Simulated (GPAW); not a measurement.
# How TlSbTe2 absorbs and reflects light

Aim: the dielectric function of TlSbTe2, and the optical constants that follow from it.

Calculated with GPAW 26.7.0; DFT, PBE, plane-wave PAW (GPAW data sets), scalar-relativistic, RPA, optical limit.

### 1. Starting point

The structure is trigonal, space group R-3m (No. 166). The conventional cell has a = 4.425 Å, b = 4.425 Å, c = 23.303 Å, α = 90.00°, β = 90.00°, γ = 120.00°. Nearest to Tl lie 6 Te at 3.31 Å. Nearest to Te lie 3 Sb at 3.11 Å and 3 Tl at 3.31 Å. Nearest to Sb lie 6 Te at 3.11 Å. Farther neighbours and most contacts between anions are not listed.

### 2. Ground state

First the ground state: is it a metal or has it a gap?

This step: DFT, PBE, plane-wave PAW (GPAW data sets), scalar-relativistic, ground state (GPAW 26.7.0).

gs.py reads:

```python
from ase import Atoms
from ase.dft.bandgap import bandgap
from gpaw import GPAW, PW, FermiDirac

atoms = Atoms(['Tl', 'Te', 'Te', 'Sb'],
              cell=[[2.21250000, 1.27738747, 7.76766667],
                    [-2.21250000, 1.27738747, 7.76766667],
                    [0.00000000, -2.55477494, 7.76766667]],
              scaled_positions=[[0.00000000, 0.00000000, 0.00000000],
                                [0.75700000, 0.75700000, 0.75700000],
                                [0.24300000, 0.24300000, 0.24300000],
                                [0.50000000, 0.50000000, 0.50000000]],
              pbc=[True, True, True])
atoms.calc = GPAW(mode=PW(400), xc='PBE', kpts={'size': (6, 6, 6), 'gamma': True},
                  occupations=FermiDirac(0.05), maxiter=150, txt='gs.txt')
print('energy (eV)', atoms.get_potential_energy())
print('Fermi level (eV)', atoms.calc.get_fermi_level())
print('valence electrons', atoms.calc.get_number_of_electrons())
print('gap (eV)', bandgap(atoms.calc, output=None)[0])
print('direct gap (eV)', bandgap(atoms.calc, direct=True, output=None)[0])
atoms.calc.write('gs.gpw')
```

Started as:

```bash
$ OMP_NUM_THREADS=1 python gs.py
```

Numbers of over 12 decimals in the logs are rounded to 6 here.

The log of the run:

```text
__  _  _
 | _ |_)|_||  |
 |__||  | ||/\| - 26.7.0

Versions:
  Python: 3.12.14
  ASE:    3.29.0
  Numpy:  2.5.5
  Scipy:  1.18.1
  Libxc:  7.0.0

Input parameters:
  mode=PW(ecut=400.0),
  kpts=MonkhorstPack(size=(6, 6, 6), gamma=True),
  maxiter=150,
  occupations=Occupations(name='fermi-dirac', width=0.05, fixmagmom=False),
  xc=XC(name='PBE')

Diagonalizing LCAO Hamiltonian
Converting LCAO to pw mode

       Te

       Sb

       Te

       Tl

Atoms  # Å, Bohr magnetons
|   | symbol |         x |         y |         z |    initial magnetic moments |
| 0 |     Tl |  0.000000 |  0.000000 |  0.000000 | ( 0.0000,  0.0000,  0.0000) |
| 1 |     Te | -0.000000 |  0.000000 | 17.640371 | ( 0.0000,  0.0000,  0.0000) |
| 2 |     Te |  0.000000 | -0.000000 |  5.662629 | ( 0.0000,  0.0000,  0.0000) |
| 3 |     Sb |  0.000000 |  0.000000 | 11.651500 | ( 0.0000,  0.0000,  0.0000) |

Unit cell  # Å
| periodic |         x |         y |        z |  lengths |    angles |
|      yes |  2.212500 |  1.277387 | 7.767667 | 8.177012 | 31.397045 |
|      yes | -2.212500 |  1.277387 | 7.767667 | 8.177012 | 31.397045 |
|      yes |  0.000000 | -2.554775 | 7.767667 | 8.177012 | 31.397045 |

Number of symmetries: 12
Symmetry operations  # r_c * U_cc + t_c -> r_c
|    | kind |            matrix            |
|  0 |  E   |  1, 0, 0,  0, 1, 0,  0, 0, 1 |
|  1 |  σ   |  1, 0, 0,  0, 0, 1,  0, 1, 0 |
|  2 |  σ   |  0, 1, 0,  1, 0, 0,  0, 0, 1 |
|  3 |  C3  |  0, 1, 0,  0, 0, 1,  1, 0, 0 |
|  4 |  C3  |  0, 0, 1,  1, 0, 0,  0, 1, 0 |
|  5 |  σ   |  0, 0, 1,  0, 1, 0,  1, 0, 0 |
|  6 |  C2  |  0, 0,-1,  0,-1, 0, -1, 0, 0 |
|  7 |  S6  |  0, 0,-1, -1, 0, 0,  0,-1, 0 |
|  8 |  S6  |  0,-1, 0,  0, 0,-1, -1, 0, 0 |
|  9 |  C2  |  0,-1, 0, -1, 0, 0,  0, 0,-1 |
| 10 |  C2  | -1, 0, 0,  0, 0,-1,  0,-1, 0 |
| 11 |  i   | -1, 0, 0,  0,-1, 0,  0, 0,-1 |

BZ-sampling:
  Number of BZ points: 216
  Number of IBZ points: 32

  Monkhorst-Pack size: [6, 6, 6]
  Monkhorst-Pack shift: [0.083333, 0.083333, 0.083333]

K-points  # in reciprocal-cell coordinates
|     |                                coordinates |     weight |
|   0 | (  0.00000000,   0.00000000,   0.00000000) | 0.00462963 |
|   1 | (  0.16666667,   0.00000000,  -0.16666667) | 0.02777778 |
|   2 | (  0.16666667,   0.00000000,   0.00000000) | 0.02777778 |
|   3 | (  0.16666667,   0.16666667,  -0.16666667) | 0.02777778 |
|   4 | (  0.16666667,   0.16666667,   0.00000000) | 0.02777778 |
|   5 | (  0.16666667,   0.16666667,   0.16666667) | 0.00925926 |
|   6 | (  0.33333333,  -0.16666667,  -0.16666667) | 0.02777778 |
|   7 | (  0.33333333,   0.00000000,  -0.33333333) | 0.02777778 |
|   8 | (  0.33333333,   0.00000000,  -0.16666667) | 0.05555556 |
|   9 | (  0.33333333,   0.00000000,   0.00000000) | 0.02777778 |
| ... |                                            |            |
|  31 | (  0.50000000,   0.50000000,   0.50000000) | 0.00462963 |

Plane wave coefficients: 2419
Cutoff: 400.0 eV

Spin-components: 1 (collinear spins)
Bands:           26
Projectors:      22
Spin-degeneracy: 2
Datatype:        complex128

Parallelization:
  kpt:    1
  domain: 1
  band:   1

Density:
  Valence electrons: 40.0
  Components: 1
  Grid points: [40 40 40]
  Charge: 0.0  # |e|

Potential:
  Grid points: [40 40 40]

species:
  Tl:
    name:    Thallium
    id:
    Z:       81.0
    valence: 13
    core:    68
    charge:  0.0  # [|e|]
    compensation charges:
      type: gauss
      rc: 0.38  # [Å]
      lmax: 2
    cutoffs:
      filter: 2.11  # [Å]
      core: 2.55  # [Å]
    projectors
    | kind |    occ | energy [eV] | rcut [Å] |
    |   6s |  2.000 |      -9.493 |    1.212 |
    |   6p |  1.000 |      -2.379 |    1.270 |
    |   5d | 10.000 |     -15.517 |    1.191 |
    |    s |        |      17.718 |    1.212 |
    |    p |        |      24.832 |    1.270 |
    |    d |        |      11.695 |    1.191 |

    Using partial waves for Tl as LCAO basis

  Te:
    name:    Tellurium
    id:
    Z:       52.0
    valence: 6
    core:    46
    charge:  0.0  # [|e|]
    compensation charges:
      type: gauss
      rc: 0.36  # [Å]
      lmax: 2
    cutoffs:
      filter: 2.09  # [Å]
      core: 3.17  # [Å]
    projectors
    | kind |    occ | energy [eV] | rcut [Å] |
    |   5s |  2.000 |     -15.089 |    1.180 |
    |   5p |  4.000 |      -5.955 |    1.196 |
    |    s |        |      12.123 |    1.180 |
    |    p |        |      21.256 |    1.196 |
    |    d |        |       0.000 |    1.238 |

    Using partial waves for Te as LCAO basis

  Sb:
    name:    Antimony
    id:
    Z:       51.0
    valence: 15
    core:    36
    charge:  0.0  # [|e|]
    compensation charges:
      type: gauss
      rc: 0.36  # [Å]
      lmax: 2
    cutoffs:
      filter: 2.23  # [Å]
      core: 2.23  # [Å]
    projectors
    | kind |    occ | energy [eV] | rcut [Å] |
    |   5s |  2.000 |     -12.815 |    1.154 |
    |   5p |  3.000 |      -4.830 |    1.233 |
    |   4d | 10.000 |     -33.514 |    1.196 |
    |    s |        |      14.396 |    1.154 |
    |    p |        |      22.381 |    1.233 |
    |    d |        |      -6.303 |    1.196 |

    Using partial waves for Sb as LCAO basis

Reference energy: -1095907.905387  # eV

eigensolver:
  PPCG
  Converge bands: occupied
  niter=2

density mixing:
  MSR1-Mixer
  Pratt-step length: 0.05
  Maximum mixing coefficient: 0.75
  Old densities: 10
  SVD Regularization: 0.005
  Good broyden scale: 1.0
  Trust region scale: 1.0
  Backstep threshold: 4.0
  History deletion threshold: 6.0
  Fourier metric: weight=20.0, sigma=0.015

occupation numbers:
  Fermi-Dirac:
    width: 0.0500  # eV

poisson solver:
  ecut: 3200.0  # eV

xc functional:
  name: PBE with 2 nearest neighbor stencil

convergence criteria:
- Maximum [total energy] change in last 3 cyles: 0.0005 eV / valence electron
- Maximum integral of absolute [dens]ity change: 0.0001 electrons / valence electron
- Maximum integral of absolute [eigenst]ate change: 4e-08 eV^2 / valence electron
maximum number of iterations: 150

SCF iterations
|iter     |      energy | eigst |  dens |
|iter:   1||  -14.045105 | +0.14 |       |
|iter:   2||  -14.017356 | -1.93 | -1.44 |
|iter:   3||  -13.925911 | -2.21 | -1.49 |
|iter:   4||  -13.920396 | -2.57 | -1.89 |
|iter:   5||  -13.919712c| -3.82 | -2.30 |
|iter:   6||  -13.919492c| -3.92 | -2.55 |
|iter:   7||  -13.919509c| -5.76 | -3.35 |
|iter:   8||  -13.919511c| -6.79 | -3.92 |
|iter:   9||  -13.919511c| -7.80c| -4.62c|

Converged in 9 steps
SCF loop duration: 147.096 s (16.344 s/step)
Energy contributions relative to reference atoms: (reference = -1095907.905387)

Energy contributions:
  Kinetic:          24.961354
  Coulomb:         -25.817722
  Zero:              0.716725
  External:          0.000000
  Xc:              -13.779232
  Entropy:          -0.001273
  Spinorbit:         0.000000
  ----------------------------
  Free energy:     -13.920148
  Extrapolated:    -13.919511

dipole moment: (-0.000000, -0.000000, -96.551760)  # |e|*Ang

Fermi level: 6.037
Eigenvalues  # (at kpt = [0.000, 0.000, 0.000])
| band index |      eig [eV] | occ [0-2] |
|          0 |       -23.715 |     2.000 |
|        ... |               |           |
|         11 |        -5.263 |     2.000 |
|         12 |        -2.682 |     2.000 |
|         13 |         0.904 |     2.000 |
|         14 |         3.678 |     2.000 |
|         15 |         3.845 |     2.000 |
|         16 |         3.845 |     2.000 |
|         17 |         4.653 |     2.000 |
|         18 |         4.653 |     2.000 |
|         19 |         6.071 |     0.673 |
|         20 |         6.077 |     0.622 |
|         21 |         6.626 |     0.000 |
|         22 |         6.626 |     0.000 |
|         23 |        10.097 |     0.000 |
|         24 |        10.350 |     0.000 |
|         25 |        10.350 |     0.000 |

No gap
No difference between direct/indirect transitions

--- standard output ---
energy (eV) -13.919511
Fermi level (eV) 6.037146
valence electrons 40.0
gap (eV) 0.0
direct gap (eV) 0.0
```

It took 2.6 min on 1 thread of Arm Neoverse N1, shared host; peak memory 0.27 GiB.

This step gave:

```
energy       : -13.92 eV
Fermi energy : 6.037 eV
electrons    : 40
```

There are states at the Fermi level within the smearing, so the occupations stay smeared and the carriers get a Drude term.

### 3. Bands for the response

At the fixed density, many empty bands are solved on the mesh of the response, since the spectrum sums over them.

This step: DFT, PBE, plane-wave PAW (GPAW data sets), scalar-relativistic, bands at fixed density (GPAW 26.7.0).

nscf.py reads:

```python
from ase.dft.bandgap import bandgap
from gpaw import GPAW, FermiDirac

calc = GPAW('gs.gpw').fixed_density(kpts={'size': (8, 8, 8), 'gamma': True}, nbands=46, convergence={'bands': 40},
                                    occupations=FermiDirac(0.05), txt='nscf.txt')
print('gap (eV)', bandgap(calc, output=None)[0])
print('direct gap (eV)', bandgap(calc, direct=True, output=None)[0])
calc.write('full.gpw', mode='all')
```

Started as:

```bash
$ OMP_NUM_THREADS=1 python nscf.py
```

The log of the run:

```text
Diagonalizing LCAO Hamiltonian
Converting LCAO to pw mode
convergence criteria:
- Maximum integral of absolute [eigenst]ate change: 4e-08 eV^2 / valence electron
maximum number of iterations: 150

SCF iterations
|iter     |      energy | eigst |  dens |
|iter:   1||             | +2.93 |       |
|iter:   2||             | +1.79 |       |
|iter:   3||             | +1.14 |       |
|iter:   4||             | +0.34 |       |
|iter:   5||             | -0.24 |       |
|iter:   6||             | -0.93 |       |
|iter:   7||             | -1.44 |       |
|iter:   8||             | -2.07 |       |
|iter:   9||             | -2.57 |       |
|iter:  10||             | -3.19 |       |
|iter:  11||             | -3.70 |       |
|iter:  12||             | -4.30 |       |
|iter:  13||             | -4.85 |       |
|iter:  14||             | -5.50 |       |
|iter:  15||             | -6.08 |       |
|iter:  16||             | -6.71 |       |
|iter:  17||             | -7.20 |       |
|iter:  18||             | -7.64c|       |
SCF steps: 18
  __  _  _
 | _ |_)|_||  |
 |__||  | ||/\| - 26.7.0

Versions:
  Python: 3.12.14
  ASE:    3.29.0
  Numpy:  2.5.5
  Scipy:  1.18.1
  Libxc:  7.0.0

Input parameters:
  mode=PW(ecut=400.0),
  convergence={'bands': 40},
  gpts=array([40, 40, 40]),
  kpts=MonkhorstPack(size=(8, 8, 8), gamma=True),
  maxiter=150,
  nbands=46,
  occupations=Occupations(name='fermi-dirac', width=0.05, fixmagmom=False),
  parallel={},
  xc=XC(name='PBE')

--- standard output ---
gap (eV) 0.0
direct gap (eV) 0.0
```

It took 15 min on 1 thread; peak memory 0.39 GiB.

[end of part 1 of 2]

[Machine, clock and banner lines and Python warnings are left out of the logs.]

[Logs are printed without paths, hosts, clocks, repeated set-up lines and the standing remarks that a program may print on its own settings, such as how far it seeks lower states.]

[Hosts, paths, dates, database ids (printed as entryN), source tags and the programs' standing remarks are cut or masked in the printed files.]
